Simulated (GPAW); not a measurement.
# The (110) face of bcc Ba (4-atom slab): surface electronic structure, part 2 of 3

Wanted: the bands by layer, the work function or ionisation potential, and valence spectra of the (110) face of bcc Ba (4-atom slab). Spin–orbit coupling is left out of the bands unless a step names it.

GPAW 26.7.0; DFT, PBEsol, PAW datasets of GPAW, plane waves, scalar-relativistic.

So far, work function, upper face (eV): step 2 (relaxing the atoms) 2.43.

**3. Bands by layer**

This is the main run. States are solved along the surface zone's path and weighed by where they lie along the normal, since photoemission sees the top layers.

Input file run.py:

```python
import json
import numpy as np
from ase import Atoms
from ase.parallel import paropen
from gpaw import GPAW, PW, FermiDirac, Mixer, MixerDif, setup_paths

setup_paths.insert(0, '.')
atoms = Atoms(['Ba', 'Ba', 'Ba', 'Ba'],
              cell=[[4.341385, 0.0, 0.0], [-5.788514, 4.093097, 0.0], [0.0, 0.0, 26.634179]],
              scaled_positions=[[0.0, 0.0, 0.692054], [0.0, 0.5, 0.566545], [0.0, 0.0, 0.433455], [0.0, 0.5, 0.307933]],
              pbc=(True, True, True))
params = dict(mode=PW(420),
              xc='PBEsol',
              kpts={'size': (14, 14, 1), 'gamma': True},
              occupations=FermiDirac(0.05),
              nbands=-14,
              maxiter=200,
              txt='gs.txt',
              mixer=Mixer(0.05, 8, 80))
atoms.calc = calc = GPAW(**params)
atoms.get_potential_energy()
ef = calc.get_fermi_level()
nk, ns = len(calc.get_ibz_k_points()), calc.get_number_of_spins()
out = dict(free=atoms.get_potential_energy(force_consistent=True), ef=ef, nel=calc.get_number_of_electrons(), cell=atoms.cell[:], frac=atoms.get_scaled_positions(wrap=False),
           eig=[[calc.get_eigenvalues(k, s) for k in range(nk)] for s in range(ns)], forces=atoms.get_forces(apply_constraint=False))
out['v'] = calc.get_electrostatic_potential().mean(axis=(0, 1))
out['site_potential'] = calc.get_atomic_electrostatic_potentials()
dos = calc.dos(shift_fermi_level=False)
e = ef + np.arange(-30, 12, 0.05)
out['e'], out['dos'] = e - ef, dos.raw_dos(e, width=0.15)
kpts = [[0.5, 0.0, 0.0], [0.458333, 0.0, 0.0], [0.416667, 0.0, 0.0], [0.375, 0.0, 0.0], ..., [0.025, 0.025, 0.0]]  # list cut here
bands = calc.fixed_density(kpts=kpts, symmetry='off', txt='bands.txt', convergence={'bands': -3})
out['band_e'] = [[bands.get_eigenvalues(k, s) for k in range(len(kpts))] for s in range(ns)]
bands.write('bands.gpw', mode='all')
with paropen('out.json', 'w') as f:
    json.dump(out, f, default=lambda a: a.tolist())
```

Started as:

```console
gpaw-setup -f PBEsol Ba > setup.log
OMP_NUM_THREADS=1 mpirun -n 4 gpaw python run.py > run.log
```

Numbers of over 12 decimals in the logs are rounded to 6 here.

What it wrote:

```text
__  _  _
 | _ |_)|_||  |
 |__||  | ||/\| - 26.7.0

units:  Angstrom and eV
cores:  4
OpenMP: True

Versions:

Paths:

Git-hashes:

OMP_NUM_THREADS: 1

Environment variables:
  GPAW_CPUPY:          False
  GPAW_DEBUG:          False
  GPAW_MPI_BACKEND:    cgpaw
  GPAW_MPI_OPTIONS:    None
  GPAW_NO_C_EXTENSION: False
  GPAW_NO_GPU_MPI:     False
  GPAW_TRACE:          False
  GPAW_USE_GPUS:       False

Input parameters:
  mode=PW(ecut=420.0),
  kpts=MonkhorstPack(size=(14, 14, 1), gamma=True),
  maxiter=200,
  mixer=Pulay(name='pulay', nmaxold=8, beta=0.05, weight=80, sigma=0.015, g_ss=None),
  nbands=-14,
  occupations=Occupations(name='fermi-dirac', width=0.05, fixmagmom=False),
  xc=XC(name='PBEsol')

Diagonalizing LCAO Hamiltonian
Converting LCAO to pw mode

              Ba

         Ba

              Ba

         Ba

Atoms  # Å, Bohr magnetons
|   | symbol |         x |        y |         z |    initial magnetic moments |
|---|--------|-----------|----------|-----------|-----------------------------|
| 0 |     Ba |  0.000000 | 0.000000 | 18.432290 | ( 0.0000,  0.0000,  0.0000) |
| 1 |     Ba | -2.894257 | 2.046549 | 15.089461 | ( 0.0000,  0.0000,  0.0000) |
| 2 |     Ba |  0.000000 | 0.000000 | 11.544718 | ( 0.0000,  0.0000,  0.0000) |
| 3 |     Ba | -2.894257 | 2.046549 |  8.201543 | ( 0.0000,  0.0000,  0.0000) |

Unit cell  # Å
| periodic |         x |        y |         z |   lengths |     angles |
|----------|-----------|----------|-----------|-----------|------------|
|      yes |  4.341385 | 0.000000 |  0.000000 |  4.341385 |  90.000000 |
|      yes | -5.788514 | 4.093097 |  0.000000 |  7.089453 |  90.000000 |
|      yes |  0.000000 | 0.000000 | 26.634179 | 26.634179 | 144.735614 |

Number of symmetries: 2
Symmetry operations  # r_c * U_cc + t_c -> r_c
|   | kind |            matrix            |
|---|------|------------------------------|
| 0 |  E   |  1, 0, 0,  0, 1, 0,  0, 0, 1 |
| 1 |  C2  | -1, 0, 0,  0,-1, 0,  0, 0, 1 |

BZ-sampling:
  Number of BZ points: 196
  Number of IBZ points: 100

  Monkhorst-Pack size: [14, 14, 1]
  Monkhorst-Pack shift: [0.035714, 0.035714, 0.0]

K-points  # in reciprocal-cell coordinates
|     |                                coordinates |     weight |
|-----|--------------------------------------------|------------|
|   0 | (  0.00000000,   0.00000000,   0.00000000) | 0.00510204 |
|   1 | (  0.00000000,   0.07142857,   0.00000000) | 0.01020408 |
|   2 | (  0.00000000,   0.14285714,   0.00000000) | 0.01020408 |
|   3 | (  0.00000000,   0.21428571,   0.00000000) | 0.01020408 |
|   4 | (  0.00000000,   0.28571429,   0.00000000) | 0.01020408 |
|   5 | (  0.00000000,   0.35714286,   0.00000000) | 0.01020408 |
|   6 | (  0.00000000,   0.42857143,   0.00000000) | 0.01020408 |
|   7 | (  0.00000000,   0.50000000,   0.00000000) | 0.00510204 |
|   8 | (  0.07142857,  -0.42857143,   0.00000000) | 0.01020408 |
|   9 | (  0.07142857,  -0.35714286,   0.00000000) | 0.01020408 |
| ... |                                            |            |
|  99 | (  0.50000000,   0.50000000,   0.00000000) | 0.00510204 |

Plane wave coefficients: 9283
Cutoff: 420.0 eV

Spin-components: 1 (collinear spins)
Bands:           34
Projectors:      24
Spin-degeneracy: 2
Datatype:        complex128

  Storage: CPU
  Wave functions: 504_995_200 bytes (126_248_800 per core)
  Projectors: 282_203_200 bytes (70_550_800 per core)

Parallelization:
  kpt:    4
  domain: 1
  band:   1

Density:
  Valence electrons: 40.0
  Components: 1
  Grid points: [ 21  35 126]
  Charge: 0.0  # |e|

Potential:
  Grid points: [ 21  35 126]

species:
  Ba:
    name:    Barium
    Z:       56.0
    valence: 10
    core:    46
    charge:  0.0  # [|e|]
    compensation charges:
      type: gauss
      rc: 0.37  # [Å]
      lmax: 2
    cutoffs:
      filter: 2.06  # [Å]
      core: 2.33  # [Å]
    projectors
    | kind |    occ | energy [eV] | rcut [Å] |
    |------|--------|-------------|----------|
    |   5s |  2.000 |     -33.673 |    1.164 |
    |   6s |  2.000 |      -3.245 |    1.164 |
    |   5p |  6.000 |     -18.749 |    1.164 |
    |    p |        |       0.000 |    1.164 |
    |    d |        |       0.000 |    1.164 |
    |    d |        |      27.211 |    1.164 |

    Using partial waves for Ba as LCAO basis

Reference energy: -884762.912108  # eV

eigensolver:
  PPCG
  Converge bands: occupied
  niter=2

density mixing:
  Pulay-Mixer
  Linear mixing parameters: 0.05
  Old densities: 8
  Fourier metric: weight=80, sigma=0.015

occupation numbers:
  Fermi-Dirac:
    width: 0.0500  # eV

poisson solver:
  ecut: 3360.0  # eV

xc functional:
  name: PBEsol with 2 nearest neighbor stencil

Initialization done in: 5.545 s

convergence criteria:
- Maximum [total energy] change in last 3 cyles: 0.0005 eV / valence electron
- Maximum integral of absolute [dens]ity change: 0.0001 electrons / valence electron
- Maximum integral of absolute [eigenst]ate change: 4e-08 eV^2 / valence electron
maximum number of iterations: 200

SCF iterations
|iter     |     time |      energy | eigst |  dens |
|---------|----------|-------------|-------|-------|
|iter:   1|       0s |   -6.925789 | +0.25 |       |
|iter:   2|      18s |   -8.034484 | -0.77 | -1.19 |
|iter:   3|      36s |   -8.292342 | -1.38 | -1.18 |
|iter:   4|      55s |   -8.101900 | -2.39 | -1.18 |
|iter:   5|      74s |   -7.865312 | -2.85 | -1.28 |
|iter:   6|      93s |   -7.706289 | -2.40 | -1.42 |
|iter:   7|     112s |   -7.694487 | -3.38 | -1.59 |
|iter:   8|     131s |   -7.610999 | -3.13 | -1.61 |
|iter:   9|     149s |   -7.620088 | -3.97 | -2.00 |
|iter:  10|     168s |   -7.608625c| -4.49 | -1.93 |
|iter:  11|     187s |   -7.606631c| -4.37 | -2.14 |
|iter:  12|     206s |   -7.606400c| -5.52 | -2.43 |
|iter:  13|     224s |   -7.606566c| -5.50 | -2.49 |
|iter:  14|     243s |   -7.606769c| -5.72 | -2.65 |
|iter:  15|     270s |   -7.606809c| -5.35 | -2.78 |
|iter:  16|     296s |   -7.606821c| -6.91 | -3.24 |
|iter:  17|     324s |   -7.606838c| -6.11 | -3.28 |
|iter:  18|     356s |   -7.606849c| -7.45c| -3.64 |
|iter:  19|     372s |   -7.606849c| -7.49c| -3.82 |
|iter:  20|     383s |   -7.606851c| -7.58c| -3.93 |
|iter:  21|     392s |   -7.606852c| -7.54c| -4.03c|

Converged in 21 steps
SCF loop duration: 410.034 s (19.525 s/step)
Energy contributions relative to reference atoms: (reference = -884762.912108)

Energy contributions:
  Kinetic:          -0.244334
  Coulomb:           8.004716
  Zero:             -0.335539
  External:          0.000000
  Xc:              -15.010458
  Entropy:          -0.042475
  Spinorbit:         0.000000
  ----------------------------
  Free energy:      -7.628090
  Extrapolated:     -7.606852

dipole moment: (-35.056790, -49.577790, -0.000071)  # |e|*Ang

Fermi level: 1.572
Eigenvalues  # (at kpt = [0.000, 0.000, 0.000])
| band index |      eig [eV] | occ [0-2] |
|------------|---------------|-----------|
|          0 |       -27.573 |     2.000 |
|        ... |               |           |
|         12 |       -12.238 |     2.000 |
|         13 |       -12.174 |     2.000 |
|         14 |       -12.135 |     2.000 |
|         15 |       -12.133 |     2.000 |
|         16 |        -1.039 |     2.000 |
|         17 |        -0.594 |     2.000 |
|         18 |         0.064 |     2.000 |
|         19 |         0.544 |     2.000 |
|         20 |         2.014 |     0.000 |
|         21 |         2.016 |     0.000 |
|         22 |         2.223 |     0.000 |
|         23 |         2.366 |     0.000 |
|         24 |         2.765 |     0.000 |
|         25 |         2.871 |     0.000 |
|         26 |         3.078 |     0.000 |
|         27 |         3.303 |     0.000 |
|        ... |               |           |
|         33 |         4.707 |     0.000 |

No gap
No difference between direct/indirect transitions

Forces  # eV/Ang
|       x |       y |        z |
|---------|---------|----------|
| 0.00000 | 0.00000 |  0.02322 |  # Ba   0
| 0.00000 | 0.00000 | -0.08976 |  # Ba   1
| 0.00000 | 0.00000 |  0.08784 |  # Ba   2
| 0.00000 | 0.00000 | -0.01951 |  # Ba   3

Force computation time: 0.958  # s
```

Elapsed: 12 min, on 4 MPI ranks of Intel Xeon Platinum 8259CL at 2.50GHz (Skylake/Cascade Lake), shared host; 48 min of CPU time.

This step gave:

| Quantity | Value |
| --- | --- |
| free energy | -7.628 eV |
| Fermi energy | 1.572 eV |
| work function, upper face | 2.436 eV |
| work function, lower face | 2.436 eV |
| DOS at the Fermi level | 5.146 states/eV/cell |

A(k,E), total over k along the path and E. Zero: Fermi level.

Values in eV⁻¹, 12 rows by 16 columns, each cell a mean:
```
3.02 1.61 2.66 3.68 3.79 2.46 2.22 2.33 3.48 3.31 2.51 2.62 3.38 4.06 2.73 2.23
3.67 4.64 4.92 4.61 4.71 5.31 5.45 5.24 3.95 3.75 4.87 5.19 4.76 4.50 5.22 5.46
3.54 6.48 4.70 2.87 2.63 3.42 3.25 3.89 4.39 4.49 5.40 4.30 3.06 2.58 3.22 3.32
3.88 1.90 2.06 1.34 1.28 2.18 3.52 3.34 2.89 3.14 2.57 2.36 1.52 1.13 1.86 3.26
0.46 0.30 1.32 1.62 1.64 1.74 0.74 0.63 0.91 0.63 0.34 1.21 1.68 1.61 1.83 0.94
0.15 0.13 0.35 1.56 1.61 0.47 0.17 0.16 0.17 0.16 0.13 0.25 1.34 1.73 0.79 0.18
0.08 0.07 0.10 0.30 0.32 0.11 0.08 0.08 0.08 0.08 0.07 0.09 0.23 0.38 0.14 0.09
0.05 0.05 0.06 0.09 0.09 0.06 0.05 0.05 0.05 0.05 0.05 0.05 0.08 0.09 0.07 0.05
0.03 0.03 0.04 0.05 0.05 0.04 0.04 0.04 0.04 0.03 0.03 0.04 0.05 0.05 0.04 0.04
0.02 0.02 0.03 0.03 0.03 0.03 0.03 0.03 0.03 0.03 0.02 0.03 0.03 0.03 0.03 0.03
0.02 0.02 0.02 0.02 0.02 0.02 0.02 0.02 0.02 0.02 0.02 0.02 0.02 0.02 0.02 0.02
0.02 0.01 0.02 0.02 0.02 0.02 0.02 0.02 0.02 0.02 0.02 0.02 0.02 0.02 0.02 0.02
```
Columns: k along the path (Å⁻¹) from 0 to 4.72 (not evenly spaced); rows upwards: E (eV) from -7.7 to 2.24.

A(k,E), top over k along the path and E. Zero: Fermi level.

Ten even steps from '0' (0.00 eV⁻¹) to '9' (2.11 eV⁻¹), each cell a mean:
```
531134323345554455422343333455
653334444432223543443444444322
568754545545654455566545445546
347888777899898555589988778998
247765444444446755775544444444
675332111123334455555321111233
431222101234554333212321011235
100022212232111121000222112221
000002222210000000000022222200
000001222100000000000012222000
000000121000000000000001211000
000000000000000000000000000000
000000000000000000000000000000
000000000000000000000000000000
000000000000000000000000000000
000000000000000000000000000000
000000000000000000000000000000
000000000000000000000000000000
000000000000000000000000000000
000000000000000000000000000000
000000000000000000000000000000
000000000000000000000000000000
```
Columns: k along the path (Å⁻¹) from 0 to 4.72 (not evenly spaced); rows upwards: E (eV) from -7.7 to 2.24.

A(k,E), middle over k along the path and E. Zero: Fermi level.

Ten even steps from '0' (0.00 eV⁻¹) to '9' (1.71 eV⁻¹), each cell a mean:
```
421123343111111244322222432111
222223676311111322332235775211
222456766776655544334677667766
567896333589899534579974334799
249853111233334433565431111333
577432000122222466764321001222
531322111223554223323222112235
100121222223222222101212222232
000011121120000000000121211210
000001111200000000000011111100
000000222000000000000001221000
000000000000000000000000000000
000000000000000000000000000000
000000000000000000000000000000
000000000000000000000000000000
000000000000000000000000000000
000000000000000000000000000000
000000000000000000000000000000
000000000000000000000000000000
000000000000000000000000000000
000000000000000000000000000000
000000000000000000000000000000
```
Columns: k along the path (Å⁻¹) from 0 to 4.72 (not evenly spaced); rows upwards: E (eV) from -7.7 to 2.24.

Peaks of A(k,E) at the labelled points: for each region the eleven nearest the zero at most, each over 6 % of that point's highest, and the highest may be left out; weight and spread sum the levels within three half widths or 0.3 eV, so near peaks share levels. Peaks of the spectral function, the first 40 of 62 rows:

```csv
point,weight on,E (eV),A (1/eV),weight near the peak,rms spread of levels (eV)
"(½,0)",total,-0.42,6.644,6,0.21
"(½,0)",total,0.68,3.522,3,0.286
"(½,0)",total,1.38,4.446,3,0.116
"(½,0)",total,2.04,4.254,4,0.299
"(½,0)",top,-0.42,1.625,1.537,0.215
"(½,0)",top,0.68,0.808,0.751,0.304
"(½,0)",top,1.38,1.639,1.151,0.113
"(½,0)",top,2.04,1.369,1.312,0.303
"(½,0)",middle,-0.42,1.468,1.203,0.184
"(½,0)",middle,0.66,1.126,0.746,0.082
"(½,0)",middle,1.52,0.446,0.632,0.303
"(½,0)",middle,2.06,0.885,0.841,0.265
Γ,total,-2.6,1.992,2,0.223
Γ,total,-2.18,2.105,2,0.223
Γ,total,-1.5,2.118,2,0.24
Γ,total,-1.04,2.067,2,0.24
Γ,total,0.5,4.927,4,0.148
Γ,total,1.3,4.873,7,0.36
Γ,total,1.78,5.745,7,0.355
Γ,top,-2.58,0.444,0.572,0.21
Γ,top,-2.16,0.726,0.572,0.21
Γ,top,-1.5,0.63,0.456,0.22
Γ,top,-1.06,0.371,0.456,0.22
Γ,top,0.48,1.841,1.518,0.153
Γ,top,1.32,1.074,1.553,0.397
Γ,top,1.78,1.065,1.222,0.293
Γ,middle,-2.6,0.519,0.338,0.134
Γ,middle,-1.5,0.498,0.507,0.24
Γ,middle,-1.04,0.498,0.507,0.24
Γ,middle,0.7,0.574,0.907,0.274
Γ,middle,1.26,1.293,1.43,0.275
Γ,middle,1.78,1.495,1.714,0.274
"(0,½)",total,-0.74,4.695,4,0.134
"(0,½)",total,-0.58,4.758,4,0.134
"(0,½)",total,0.74,7.3,8,0.234
"(0,½)",total,2.1,3.615,2,0
"(0,½)",top,-0.56,1.405,1.057,0.128
"(0,½)",top,0.54,1.843,2.162,0.257
"(0,½)",top,2.12,1.379,0.765,0
"(0,½)",middle,-0.8,1.16,0.814,0.112
```

From the Fermi level. Planar mean, electrostatic potential against z:

z (Å), planar mean, electrostatic potential (eV) and a bar from the least value:
```
        0        2.4 ##############################
        1        2.4 ##############################
        2        2.4 ##############################
        3        2.4 ##############################
        4        2.4 ##############################
        5        2.3 ##############################
        6        1.9 #############################
        7       -0.4 ##########################
        8      -15.9 ##
        9       -3.2 #####################
       10        1.2 ############################
       11       -7.6 ###############
       12       -9.7 ############
       13        1.1 ############################
       14       -0.4 ##########################
       15      -17.4 
       16       -1.9 #######################
       17        0.9 ############################
       18      -10.4 ###########
       19       -7.6 ###############
       20        0.9 ############################
       21        2.1 ##############################
       22        2.4 ##############################
       23        2.4 ##############################
       24        2.4 ##############################
       25        2.4 ##############################
       26        2.4 ##############################
```

The DOS has structure finer than the step of the table below, so its rows give means over 0.5 eV, whole bins alone (the curve runs from -15.9 to 1.7 eV). Peaks (eV: height): -14.40: 30.4, -13.90: 29.9, 0.60: 16.2.

DOS against E, zero at the Fermi level; means over each step:

E (eV), DOS (states/eV/cell) and a bar:
```
    -15.5        0.0 
    -15.0        0.1 
    -14.5       17.0 ###################
    -14.0       26.2 ##############################
    -13.5        4.8 #####
    -13.0        0.0 
    -12.5        0.0 
    -12.0        0.0 
    -11.5        0.0 
    -11.0        0.0 
    -10.5        0.0 
    -10.0        0.0 
     -9.5        0.0 
     -9.0        0.0 
     -8.5        0.0 
     -8.0        0.0 
     -7.5        0.0 
     -7.0        0.0 
     -6.5        0.0 
     -6.0        0.0 
     -5.5        0.0 
     -5.0        0.0 
     -4.5        0.0 
     -4.0        0.0 
     -3.5        0.0 
     -3.0        0.0 
     -2.5        0.4 
     -2.0        1.0 #
     -1.5        1.7 ##
     -1.0        3.5 ####
     -0.5        6.2 #######
      0.0        5.8 #######
      0.5       13.1 ###############
      1.0       11.9 ##############
```

Electrostatic potential energy averaged over the atom's compensation charge by atom:

| atom | electrostatic potential energy averaged over the atom's compensation charge (eV) |
| --- | --- |
| Ba1 | -173 |
| Ba2 | -172 |
| Ba3 | -172 |
| Ba4 | -173 |

States with weight above 0.08 nearest the zero at (½,0) of the zone, within the window kept, -2.6 to 2.3 eV (levels that the program groups as degenerate share a row):

```
E (eV)  weight, total  weight, top  weight, middle
 -0.79           1.00         0.21            0.27
 -0.54           1.00         0.38            0.11
 -0.44           1.00         0.18            0.36
 -0.40           1.00         0.14            0.25
 -0.33           1.00         0.31            0.15
 -0.09           1.00         0.32            0.07
  0.59           1.00         0.22            0.41
  0.76           1.00         0.18            0.34
  1.27           1.00         0.35            0.08
  1.38           1.00         0.43            0.04
```

States with weight above 0.08 nearest the zero at Γ of the zone, within the window kept, -2.6 to 2.3 eV (levels that the program groups as degenerate share a row):

| E (eV) | weight, total | weight, top | weight, middle |
| --- | --- | --- | --- |
| -1.51 | 1.00 | 0.32 | 0.25 |
| -1.03 | 1.00 | 0.14 | 0.26 |
| 0.44 | 1.00 | 0.43 | 0.02 |
| 0.45 | 1.00 | 0.45 | 0.01 |
| 0.65 | 1.00 | 0.25 | 0.19 |
| 0.79 | 1.00 | 0.40 | 0.05 |
| 1.19 | 1.00 | 0.13 | 0.38 |
| 1.30 | 1.00 | 0.25 | 0.25 |
| 1.51 | 1.00 | 0.27 | 0.23 |
| 1.73 | 1.00 | 0.11 | 0.27 |

States with weight above 0.08 nearest the zero at (0,½) of the zone, within the window kept, -2.6 to 2.3 eV (levels that the program groups as degenerate share a row):

```
E (eV)  weight, total  weight, top  weight, middle
 -0.81           2.00         0.37            0.63
 -0.54           2.00         0.68            0.18
  0.48           2.00         0.74            0.37
  0.69           2.00         0.39            0.49
  0.87           2.00         0.41            0.48
  1.11           2.00         0.62            0.44
  2.11           2.00         0.77            0.12
```

States with weight above 0.08 nearest the zero at (½,½) of the zone, within the window kept, -2.6 to 2.3 eV (levels that the program groups as degenerate share a row):

```
E (eV)  weight, total  weight, top  weight, middle
 -0.81           2.00         0.37            0.63
 -0.54           2.00         0.68            0.18
  0.48           2.00         0.74            0.37
  0.69           2.00         0.39            0.49
  0.87           2.00         0.41            0.48
  1.11           2.00         0.62            0.44
  2.11           2.00         0.77            0.12
```

The largest force component on a free atom is 0.023 eV/Å, so the atoms are at rest for these settings too.

[end of part 2 of 3]

[Logs are printed without paths, hosts, clocks, repeated set-up lines and the standing remarks that a program may print on its own settings, such as how far it seeks lower states.]

[Hosts, paths, dates, database ids (printed as entryN), source tags and the programs' standing remarks are cut or masked in the printed files.]

[Maps of the electrostatic potential energy from the unnamed code leave out the sawtooth potential of an applied field or a dipole correction, so their vacuum need not be flat; work functions include it.]
